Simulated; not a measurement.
# Band extrema and thermoelectric coefficients of CaC2, part 2 of 4

Aim: where do the bands of CaC2 have their extrema, how heavy are electrons and holes, and what Seebeck coefficient follows?

DFT PBEsol, scalar-relativistic, plane waves, PAW; PAW set soft_1.

So far, gap on the ground-state mesh (eV): step 2 (a first look on a coarse mesh) 1.22.

## Step 3: Relaxing the structure

Band edges move by tens of meV for each per cent of volume, so cell and ions are relaxed before anything is read from the bands.

input.yaml reads:

```yaml
crystal:
  lattice:
    - [-1.934299, 1.934299, 3.202111]
    - [1.934299, -1.934299, 3.202111]
    - [1.934299, 1.934299, -3.202111]
  atoms:
    - { symbol: Ca, position: [0.0, 0.0, 0.0] }
    - { symbol: C, position: [0.597893, 0.597893, 0.0] }
    - { symbol: C, position: [0.402107, 0.402107, 0.0] }
kpoints:
  mp_grid: { grid: [10, 10, 10] }
hamiltonian:
  xc: pbesol
  pseudopotentials: { kind: paw, paw: { folder: soft_1 }, xc_functional: pbe }
scf:
  occupations: { method: gaussian, width: 0.02 }
output:
  forces: true
  stress: true
  eigenvalues: true
  write_density: true
  write_potential: true
  elf: true
  volumetric_format: npy
relax:
  adjacent_minimum: "off"
  f_tol: 0.005
  max_steps: 80
  cell: { stress_tol: 0.05 }
```

Command:

```bash
dft run input.yaml --threads 4 --pin off --max-ram 10240MiB --backend cpu --events-out ev --progress --plain --runs-dir out
```

Numbers of over 12 decimals in the logs are rounded to 6 here.

The log of the run:

```text
[...]
Crystal: 3 atoms, lattice volume = 47.923 Å³
Basis set: ecut = 420 eV, 943 PW (Γ), exchange–correlation on 60×60×60 points (8 copies of the dense FFT grid, shifted against one another)
Bands: 13, of which v1, the nominal top of the filled ones, is band 9 counted from 1 (8 counted from 0)
Symmetry: 16 space group operations
[...]
k-points: 102 of 1000
[...]
SCF iter   1: F=—  HF=-2287.890035 eV  |F-HF|=—  |Δ(HF+E_count)|=         —  Δρ=8.20e-2  dr2=2.78e0  ethr=3.10e-3  ⟨swp⟩=6.0  Hψ=8515  notcnv=0
[...]
SCF iter   7: F=-2286.884895 eV  HF=-2286.884895 eV  |F-HF|=3.67e-10  |Δ(HF+E_count)|=   6.72e-8  Δρ=5.39e-6  dr2=8.95e-9  ethr=5.56e-10  ⟨swp⟩=10.0  Hψ=9557  notcnv=0
SCF 1 converged in 7 iterations: F = -2286.884895 eV  dr2 = 8.95e-9
[...]
relax step   1: F+E_penalty+E_count = -2286.88489466 eV  Δ(F+E_penalty+E_count) = +0.000e0 eV  max|allowed force component| = 5.649e-1 eV/Å  Δτ_max = 0.0000 Å  P = -1.418 GPa  Ω = 47.923 Å³  (7 SCF iters, dr2 threshold 1.00e-7 eV, accepted)
Crystal: 3 atoms, lattice volume = 44.940 Å³
Basis set: ecut = 420 eV, 871 PW (Γ), exchange–correlation on 60×60×60 points (8 copies of the dense FFT grid, shifted against one another)
[...]
iter 1 solved again at ethr=4.22e-5 eV; its pass at ethr=3.10e-3 eV (dr2=7.59e-3 eV) is discarded
[...]
SCF iter   6: F=-2286.892043 eV  HF=-2286.892043 eV  |F-HF|=1.80e-9  |Δ(HF+E_count)|=   1.04e-8  Δρ=5.73e-6  dr2=1.19e-8  ethr=5.22e-10  ⟨swp⟩=6.0  Hψ=7370  notcnv=0
SCF 2 converged in 6 iterations: F = -2286.892043 eV  dr2 = 1.19e-8
relax step   2: F+E_penalty+E_count = -2286.89204256 eV  Δ(F+E_penalty+E_count) = -7.148e-3 eV  max|allowed force component| = 7.308e-2 eV/Å  Δτ_max = 0.0154 Å  P = +1.969 GPa  Ω = 44.940 Å³  energy of the carried Pulay correction = +2.578e-3 eV  (6 SCF iters, dr2 threshold 3.00e-7 eV, accepted)
Crystal: 3 atoms, lattice volume = 46.324 Å³
Basis set: ecut = 420 eV, 903 PW (Γ), exchange–correlation on 60×60×60 points (8 copies of the dense FFT grid, shifted against one another)
[...]
SCF iter   6: F=-2286.899264 eV  HF=-2286.899264 eV  |F-HF|=1.41e-10  |Δ(HF+E_count)|=   1.92e-8  Δρ=1.25e-6  dr2=3.88e-10  ethr=1.53e-10  ⟨swp⟩=6.0  Hψ=7345  notcnv=0
SCF 3 converged in 6 iterations: F = -2286.899264 eV  dr2 = 3.88e-10
relax step   3: F+E_penalty+E_count = -2286.89926404 eV  Δ(F+E_penalty+E_count) = -7.221e-3 eV  max|allowed force component| = 4.830e-2 eV/Å  Δτ_max = 0.0065 Å  P = -0.010 GPa  Ω = 46.324 Å³  energy of the carried Pulay correction = +1.362e-3 eV  (6 SCF iters, dr2 threshold 3.00e-7 eV, accepted)
[...]
relax step   4: F+E_penalty+E_count = -2286.89933722 eV  Δ(F+E_penalty+E_count) = -7.318e-5 eV  max|allowed force component| = 9.422e-3 eV/Å  Δτ_max = 0.0004 Å  P = +0.011 GPa  Ω = 46.270 Å³  energy of the carried Pulay correction = +1.408e-3 eV  (6 SCF iters, dr2 threshold 1.46e-7 eV, accepted)
[...]
relax step   5: F+E_penalty+E_count = -2286.89933980 eV  Δ(F+E_penalty+E_count) = -2.584e-6 eV  max|allowed force component| = 4.108e-4 eV/Å  Δτ_max = 0.0000 Å  P = +0.001 GPa  Ω = 46.268 Å³  energy of the carried Pulay correction = +1.410e-3 eV  (7 SCF iters, accepted)
[...]
SCF iter   1: F=—  HF=-2286.898165 eV  |F-HF|=—  |Δ(HF+E_count)|=         —  Δρ=7.37e-5  dr2=2.93e-7  ethr=8.88e-7  ⟨swp⟩=3.0  Hψ=12211  notcnv=0
eigensolver tolerance schedule: the retry pair's looser diagonalisation over-reported the residual by 544.20 of it (diagonalisation noise at 0.18 of the residual, at the tolerance the schedule requests for it); recorded, not acted on — ethr = c·dr2/N_el stays at c = 1.0e-1
SCF iter   2: F=—  HF=-2286.898164 eV  |F-HF|=—  |Δ(HF+E_count)|=   4.82e-7  Δρ=3.67e-5  dr2=6.43e-8  ethr=1.63e-9  ⟨swp⟩=2.7  Hψ=2152  notcnv=0
[...]
SCF iter   6: F=-2286.898164 eV  HF=-2286.898164 eV  |F-HF|=0.00e0  |Δ(HF+E_count)|=  9.09e-13  Δρ=3.39e-8  dr2=2.12e-13  ethr=1.00e-12  ⟨swp⟩=4.0  Hψ=5263  notcnv=0
SCF 6 converged in 6 iterations: F = -2286.898164 eV  dr2 = 2.12e-13
relax step   6: F+E_penalty+E_count = -2286.89816444 eV  Δ(F+E_penalty+E_count) = +1.175e-3 eV  max|allowed force component| = 1.765e-3 eV/Å  Δτ_max = 0.0000 Å  P = -0.042 GPa  Ω = 46.268 Å³  stress off target by 4.34e-2 GPa  SCF on the basis re-selected at this cell (its energy is not comparable with the rows above)  (6 SCF iters)
basis re-selected at this cell: Δ(F+E_penalty+E_count) = +1.175e-3 eV, ΔP = -0.044 GPa vs the last step (what re-selecting the basis moved, of the pressure what is left beyond the Pulay correction that the steps carried, after the strain that the cell walked since its last selection, with what the two solves' SCF thresholds leave and, on support functions, any second-order correction that the steps lacked; it is no m [...]
SCF converged after 6 iterations
Free energy (F): -2286.898164 eV
[...]
Internal energy: -2286.898164 eV  (E = F + TS)
E sigma→0 (E₀):  -2286.898164 eV
Fermi energy:    5.729474 eV
[...]
--- Forces (eV/Å), atoms counted from 1 ---
  atom   1  Ca     0.00000000     0.00000000     0.00000000
  atom   2  C     -0.00000000     0.00000000     0.00176516
  atom   3  C      0.00000000     0.00000000    -0.00176516
  max |Σ_I F_I| component: 8.33e-17 eV/Å
--- Stress (GPa, compression-positive) ---
       -0.043421      -0.000000       0.000000
       -0.000000      -0.043421      -0.000000
        0.000000      -0.000000      -0.040009
  P = ⅓ Tr σ = -0.0423 GPa (-0.423 kbar)
--- Band table (eV; the first three rows and the last of 102) ---
  k-point 0: bands = [... 5 lower, 2.3974, 2.9808, 4.2489, 4.2489, 8.2896, 8.2896, 9.5429, 10.4902]
  k-point 1: bands = [... 5 lower, 2.3481, 2.8462, 4.0423, 4.1473, 8.0149, 8.7156, 9.8895, 10.7775]
  k-point 2: bands = [... 5 lower, 2.1815, 2.5674, 3.8560, 3.9366, 7.4119, 9.8250, 10.7546, 11.1371]
  k-point 101: bands = [... 5 lower, 0.5714, 3.5825, 3.5825, 5.1900, 8.3541, 11.2715, 11.6369, 11.9819]
--- Relaxed structure (5 steps of the walk, 5 accepted, 1 SCFs on fresh bases) ---
  F+E_penalty+E_count = -2286.89816444 eV   max|allowed force component| = 1.765e-3 eV/Å   (the final SCF, on the basis selected at the relaxed cell)
  cell:  # Å, volume = 46.2678 Å³
    - [-1.910443, 1.910443, 3.169206]
    - [1.910443, -1.910443, 3.169206]
    - [1.910443, 1.910443, -3.169206]
  atoms:
    - { symbol: Ca, position: [0, 0, 0] }
    - { symbol: C, position: [0.599342, 0.599342, 0] }
    - { symbol: C, position: [0.400658, 0.400658, 0] }
```

Wall time 7.5 s (4 threads of Arm Neoverse V1, shared host); peak memory 0.38 GiB.

Relaxation path:

| step | energy less that of the first step (eV) | largest force component (eV/Å) | pressure (GPa) | volume (Å³) |
| --- | --- | --- | --- | --- |
| 1 | 0.0000 | 0.5649 | -1.42 | 47.92 |
| 2 | -0.0071 | 0.0731 | 1.97 | 44.94 |
| 3 | -0.0144 | 0.0483 | -0.01 | 46.32 |
| 4 | -0.0144 | 0.0094 | 0.01 | 46.27 |
| 5 | -0.0144 | 0.0004 | 0.00 | 46.27 |
| 6* | -0.0133 | 0.0018 | -0.04 | 46.27 |

Relaxation steps marked * repeat the geometry before them on a plane-wave basis chosen anew for their cell, so energy and pressure can jump there.

Forces are held to the 16 operations that the run works with; a distortion that breaks them can't arise in this run.

| conventional cell, symmetrised | before | after | change |
| --- | --- | --- | --- |
| a (Å) | 3.869 | 3.821 | -1.2 % |
| b (Å) | 3.869 | 3.821 | -1.2 % |
| c (Å) | 6.404 | 6.338 | -1.0 % |
| volume (Å³/atom) | 15.97 | 15.42 | -3.5 % |

Final coordinates:

```cif
data_structure
_symmetry_space_group_name_H-M 'P 1'
_symmetry_Int_Tables_number 1
_cell_length_a 4.1645
_cell_length_b 4.1645
_cell_length_c 4.1645
_cell_angle_alpha 125.388
_cell_angle_beta 125.388
_cell_angle_gamma 80.896
_cell_volume 46.27
loop_
_atom_site_label
_atom_site_type_symbol
_atom_site_fract_x
_atom_site_fract_y
_atom_site_fract_z
_atom_site_occupancy
Ca1 Ca 0.00000 0.00000 0.00000 1
C2 C 0.59934 0.59934 0.00000 1
C3 C 0.40066 0.40066 0.00000 1
```

Numbers from this step:

```
free energy                         : -2286.8982 eV
pressure                            : -0.04228 GPa
energy per atom                     : -762.2994 eV
volume per atom                     : 15.42 Å³/atom
VBM k                               : 0.4, 0.4, -0.4
gap on the ground-state mesh        : 1.059 eV
direct gap on the ground-state mesh : 2.174 eV
```

Valence density in the ac plane of the conventional cell at fractional y = 0.000, with atoms of Ca and C within 0.2 Å of it. It is the smooth field of the valence electrons, not physical close to the nuclei.

Values in e/Å³, 23 rows by 14 columns, each cell a mean:
```
6.0 4.6 2.4 0.6 0.1 0.1 0.0 0.0 0.0 0.1 0.3 1.2 3.3 5.4
3.7 2.7 1.3 0.4 0.1 0.0 0.0 0.0 0.0 0.1 0.2 0.7 1.9 3.3
1.4 1.0 0.5 0.1 0.1 0.0 0.0 0.0 0.0 0.0 0.1 0.2 0.7 1.2
0.4 0.3 0.2 0.1 0.0 0.0 0.0 0.0 0.0 0.0 0.1 0.1 0.2 0.3
0.3 0.2 0.2 0.1 0.1 0.0 0.0 0.0 0.0 0.0 0.1 0.1 0.2 0.3
0.5 0.4 0.3 0.1 0.1 0.0 0.0 0.0 0.0 0.1 0.1 0.2 0.3 0.4
1.1 0.9 0.5 0.2 0.1 0.1 0.0 0.0 0.0 0.1 0.2 0.3 0.6 1.0
1.8 1.4 0.8 0.3 0.1 0.1 0.0 0.0 0.0 0.1 0.2 0.5 1.0 1.6
1.6 1.5 0.9 0.4 0.2 0.1 0.0 0.0 0.1 0.1 0.3 0.6 1.2 1.6
1.9 1.6 1.0 0.4 0.2 0.1 0.1 0.0 0.1 0.1 0.3 0.6 1.3 1.8
2.6 1.9 1.0 0.4 0.2 0.1 0.1 0.0 0.1 0.1 0.3 0.6 1.3 2.2
2.7 1.9 1.0 0.4 0.2 0.1 0.1 0.0 0.1 0.1 0.3 0.6 1.3 2.3
2.2 1.7 1.0 0.4 0.2 0.1 0.1 0.0 0.1 0.1 0.3 0.6 1.3 2.0
1.6 1.5 1.0 0.4 0.2 0.1 0.0 0.0 0.1 0.1 0.3 0.6 1.2 1.6
1.8 1.5 0.9 0.4 0.2 0.1 0.0 0.0 0.1 0.1 0.2 0.5 1.1 1.7
1.4 1.1 0.6 0.3 0.1 0.1 0.0 0.0 0.0 0.1 0.2 0.4 0.8 1.2
0.7 0.6 0.3 0.2 0.1 0.0 0.0 0.0 0.0 0.1 0.1 0.2 0.4 0.6
0.3 0.3 0.2 0.1 0.1 0.0 0.0 0.0 0.0 0.0 0.1 0.1 0.2 0.3
0.3 0.2 0.1 0.1 0.0 0.0 0.0 0.0 0.0 0.0 0.1 0.1 0.2 0.3
0.8 0.5 0.3 0.1 0.0 0.0 0.0 0.0 0.0 0.0 0.1 0.2 0.4 0.7
2.7 2.0 0.9 0.3 0.1 0.0 0.0 0.0 0.0 0.1 0.1 0.5 1.3 2.4
5.3 4.0 2.0 0.5 0.1 0.1 0.0 0.0 0.0 0.1 0.2 1.0 2.8 4.7
6.6 5.2 2.7 0.8 0.2 0.1 0.0 0.0 0.0 0.1 0.3 1.4 3.8 6.0
```
Columns run along a (3.8 Å), rows up along c (6.3 Å), edges of the conventional cell, whose origin can differ from the input's. Atoms in or near the plane, at fractional coordinates: Ca at (0.00, 0.00), C at (0.00, 0.60), C at (0.00, 0.40).

Electrostatic potential energy in the ac plane of the conventional cell at fractional y = 0.000, with atoms of Ca and C within 0.2 Å of it. With pseudopotentials it is smooth inside the atoms' cores, unlike the true potential.

Values in eV, 23 rows by 14 columns, each cell a mean:
```
-59 -53 -31  -8   2   6   8   8   7   5  -1 -16 -41 -58
-45 -35 -18  -3   4   7   8   9   8   6   2  -8 -25 -40
-18 -12  -4   2   6   8   9   9   9   7   5   0  -7 -15
  0   2   4   6   8   9  10  10   9   9   7   5   3   1
  6   7   7   8   9  10  10  10  10  10   9   8   7   6
  7   7   9  10  10  10  10  10  10  10  10   9   8   7
 -8  -2   5   9  10  10  10  10  10  10  10   8   3  -5
-37 -25  -5   7   9  10  10  10  10  10   9   4 -13 -32
-57 -44 -16   5   9   9   9   9   9   9   8  -2 -28 -52
-55 -41 -15   5   8   9   9   9   9   9   8  -1 -26 -50
-38 -25  -4   6   9   9   9   8   9   9   8   3 -12 -32
-31 -18  -1   7   9   9   9   8   9   9   8   5  -7 -25
-50 -36 -11   5   9   9   9   9   9   9   8   1 -22 -44
-59 -45 -17   4   8   9   9   9   9   9   7  -2 -29 -54
-48 -34 -10   6   9  10  10  10  10  10   8   1 -20 -42
-19 -10   2   8  10  10  10  10  10  10   9   7  -2 -15
  3   6   8   9  10  10  10  10  10  10  10   9   7   4
  7   7   8   9  10  10  10  10  10  10   9   9   8   7
  3   4   5   7   8   9  10  10  10   9   8   6   5   3
 -8  -5   0   4   7   8   9   9   9   8   6   3  -2  -6
-34 -26 -12  -1   5   7   9   9   8   6   3  -5 -18 -31
-57 -48 -26  -6   3   6   8   8   8   5   0 -14 -35 -54
-59 -56 -35 -10   2   6   8   8   7   5  -2 -19 -45 -59
```
Columns run along a (3.8 Å; values clipped at the 3rd and 97th percentile), rows up along c (6.3 Å), edges of the conventional cell, whose origin can differ from the input's. Atoms in or near the plane, at fractional coordinates: Ca at (0.00, 0.00), C at (0.00, 0.60), C at (0.00, 0.40).

ELF in the ac plane of the conventional cell at fractional y = 0.000, with atoms of Ca and C within 0.2 Å of it. It is the smooth field of the valence electrons, not physical close to the nuclei.

Values, 23 rows by 14 columns, each cell a mean:
```
0.80 0.84 0.82 0.57 0.13 0.03 0.04 0.05 0.03 0.04 0.29 0.73 0.84 0.83
0.84 0.82 0.70 0.38 0.07 0.02 0.04 0.04 0.03 0.03 0.15 0.55 0.77 0.83
0.70 0.60 0.41 0.15 0.03 0.02 0.03 0.04 0.03 0.02 0.04 0.23 0.50 0.66
0.26 0.22 0.14 0.05 0.03 0.02 0.03 0.03 0.03 0.02 0.03 0.08 0.16 0.24
0.40 0.38 0.32 0.20 0.09 0.04 0.03 0.03 0.03 0.06 0.15 0.27 0.35 0.39
0.87 0.82 0.75 0.56 0.27 0.09 0.03 0.03 0.05 0.14 0.40 0.66 0.78 0.84
0.94 0.93 0.89 0.78 0.49 0.18 0.05 0.03 0.09 0.29 0.63 0.84 0.91 0.93
0.73 0.79 0.84 0.79 0.58 0.26 0.07 0.04 0.13 0.39 0.69 0.82 0.82 0.75
0.20 0.44 0.69 0.73 0.58 0.31 0.09 0.05 0.16 0.42 0.66 0.73 0.60 0.31
0.23 0.43 0.65 0.68 0.56 0.31 0.10 0.06 0.17 0.42 0.63 0.69 0.60 0.34
0.72 0.74 0.75 0.69 0.54 0.31 0.10 0.06 0.17 0.41 0.62 0.73 0.77 0.73
0.84 0.82 0.79 0.70 0.54 0.31 0.10 0.06 0.17 0.41 0.62 0.74 0.81 0.83
0.41 0.56 0.70 0.68 0.55 0.31 0.10 0.06 0.17 0.42 0.62 0.70 0.64 0.47
0.11 0.36 0.64 0.70 0.57 0.31 0.09 0.05 0.16 0.43 0.65 0.70 0.56 0.24
0.53 0.65 0.77 0.76 0.59 0.29 0.08 0.04 0.14 0.41 0.69 0.79 0.75 0.59
0.90 0.90 0.88 0.79 0.53 0.22 0.06 0.03 0.10 0.33 0.67 0.84 0.90 0.90
0.93 0.90 0.84 0.68 0.37 0.13 0.04 0.03 0.06 0.20 0.52 0.78 0.88 0.91
0.61 0.57 0.49 0.35 0.15 0.06 0.03 0.03 0.04 0.08 0.22 0.41 0.53 0.60
0.23 0.21 0.15 0.09 0.04 0.03 0.03 0.03 0.03 0.03 0.06 0.11 0.18 0.22
0.51 0.41 0.24 0.06 0.02 0.02 0.03 0.04 0.03 0.02 0.03 0.15 0.32 0.47
0.83 0.79 0.63 0.27 0.05 0.02 0.04 0.04 0.03 0.02 0.11 0.44 0.70 0.80
0.82 0.84 0.80 0.51 0.11 0.03 0.04 0.05 0.03 0.04 0.25 0.67 0.82 0.84
0.77 0.83 0.84 0.63 0.16 0.03 0.04 0.05 0.03 0.05 0.34 0.76 0.85 0.80
```
Columns run along a (3.8 Å), rows up along c (6.3 Å), edges of the conventional cell, whose origin can differ from the input's. Atoms in or near the plane, at fractional coordinates: Ca at (0.00, 0.00), C at (0.00, 0.60), C at (0.00, 0.40).

## Step 4: Tight relaxation

The runs that follow take small differences, which need a base closer to rest than an ordinary relaxation gives.

input.yaml, the sections that differ from step 3:

```yaml
crystal:
  lattice:
    - [-1.9104431681, 1.9104431681, 3.1692060895]
    - [1.9104431681, -1.9104431681, 3.1692060895]
    - [1.9104431681, 1.9104431681, -3.1692060895]
  atoms:
    - { symbol: Ca, position: [0.0, 0.0, 0.0] }
    - { symbol: C, position: [0.5993421176, 0.5993421176, 0.0] }
    - { symbol: C, position: [0.4006578824, 0.4006578824, 0.0] }
scf:
  occupations: { method: fixed }
output:
  forces: true
  stress: true
  eigenvalues: true
relax:
  adjacent_minimum: "off"
  f_tol: 0.001
  max_steps: 60
  cell: { stress_tol: 0.01 }
# kpoints, hamiltonian: as in step 3
```

The log of the run:

```text
[...]
Crystal: 3 atoms, lattice volume = 46.268 Å³
Basis set: ecut = 420 eV, 903 PW (Γ), exchange–correlation on 60×60×60 points (8 copies of the dense FFT grid, shifted against one another)
Bands: 13, of which v1, the nominal top of the filled ones, is band 9 counted from 1 (8 counted from 0)
Symmetry: 16 space group operations
[...]
k-points: 102 of 1000
[...]
--- Relaxed structure (3 steps of the walk, 3 accepted, 1 SCFs on fresh bases) ---
[...]
cell:  # Å, volume = 46.2335 Å³
    - [-1.909867, 1.909867, 3.168766]
    - [1.909867, -1.909867, 3.168766]
    - [1.909867, 1.909867, -3.168766]
  atoms:
    - { symbol: Ca, position: [0, 0, 0] }
    - { symbol: C, position: [0.599356, 0.599356, 0] }
    - { symbol: C, position: [0.400644, 0.400644, 0] }
[key lines of the parts left out:]
SCF converged after 6 iterations
Free energy (F): -2286.898168 eV
Fermi energy:    5.207726 eV
P = ⅓ Tr σ = -0.0014 GPa (-0.014 kbar)
```

It took 4.5 s on 4 threads; peak memory 0.37 GiB; 17 s of CPU time.

Little changed from the start: no atom moved by 0.005 Å and no cell edge by 0.1 %.

Numbers from this step:

```yaml
pressure: -0.001399 GPa
volume_per_atom: 15.41 Å³/atom
gap_on_the_ground_state_mesh: 1.056 eV
direct_gap_on_the_ground_state_mesh: 2.171 eV
```

[end of part 2 of 4]

[Launcher and loader lines and one remark on files are left out of these logs.]

[Logs are printed without paths, hosts, clocks, repeated set-up lines and the standing remarks that a program may print on its own settings, such as how far it seeks lower states.]

[Hosts, paths, dates, database ids (printed as entryN), source tags and the programs' standing remarks are cut or masked in the printed files.]
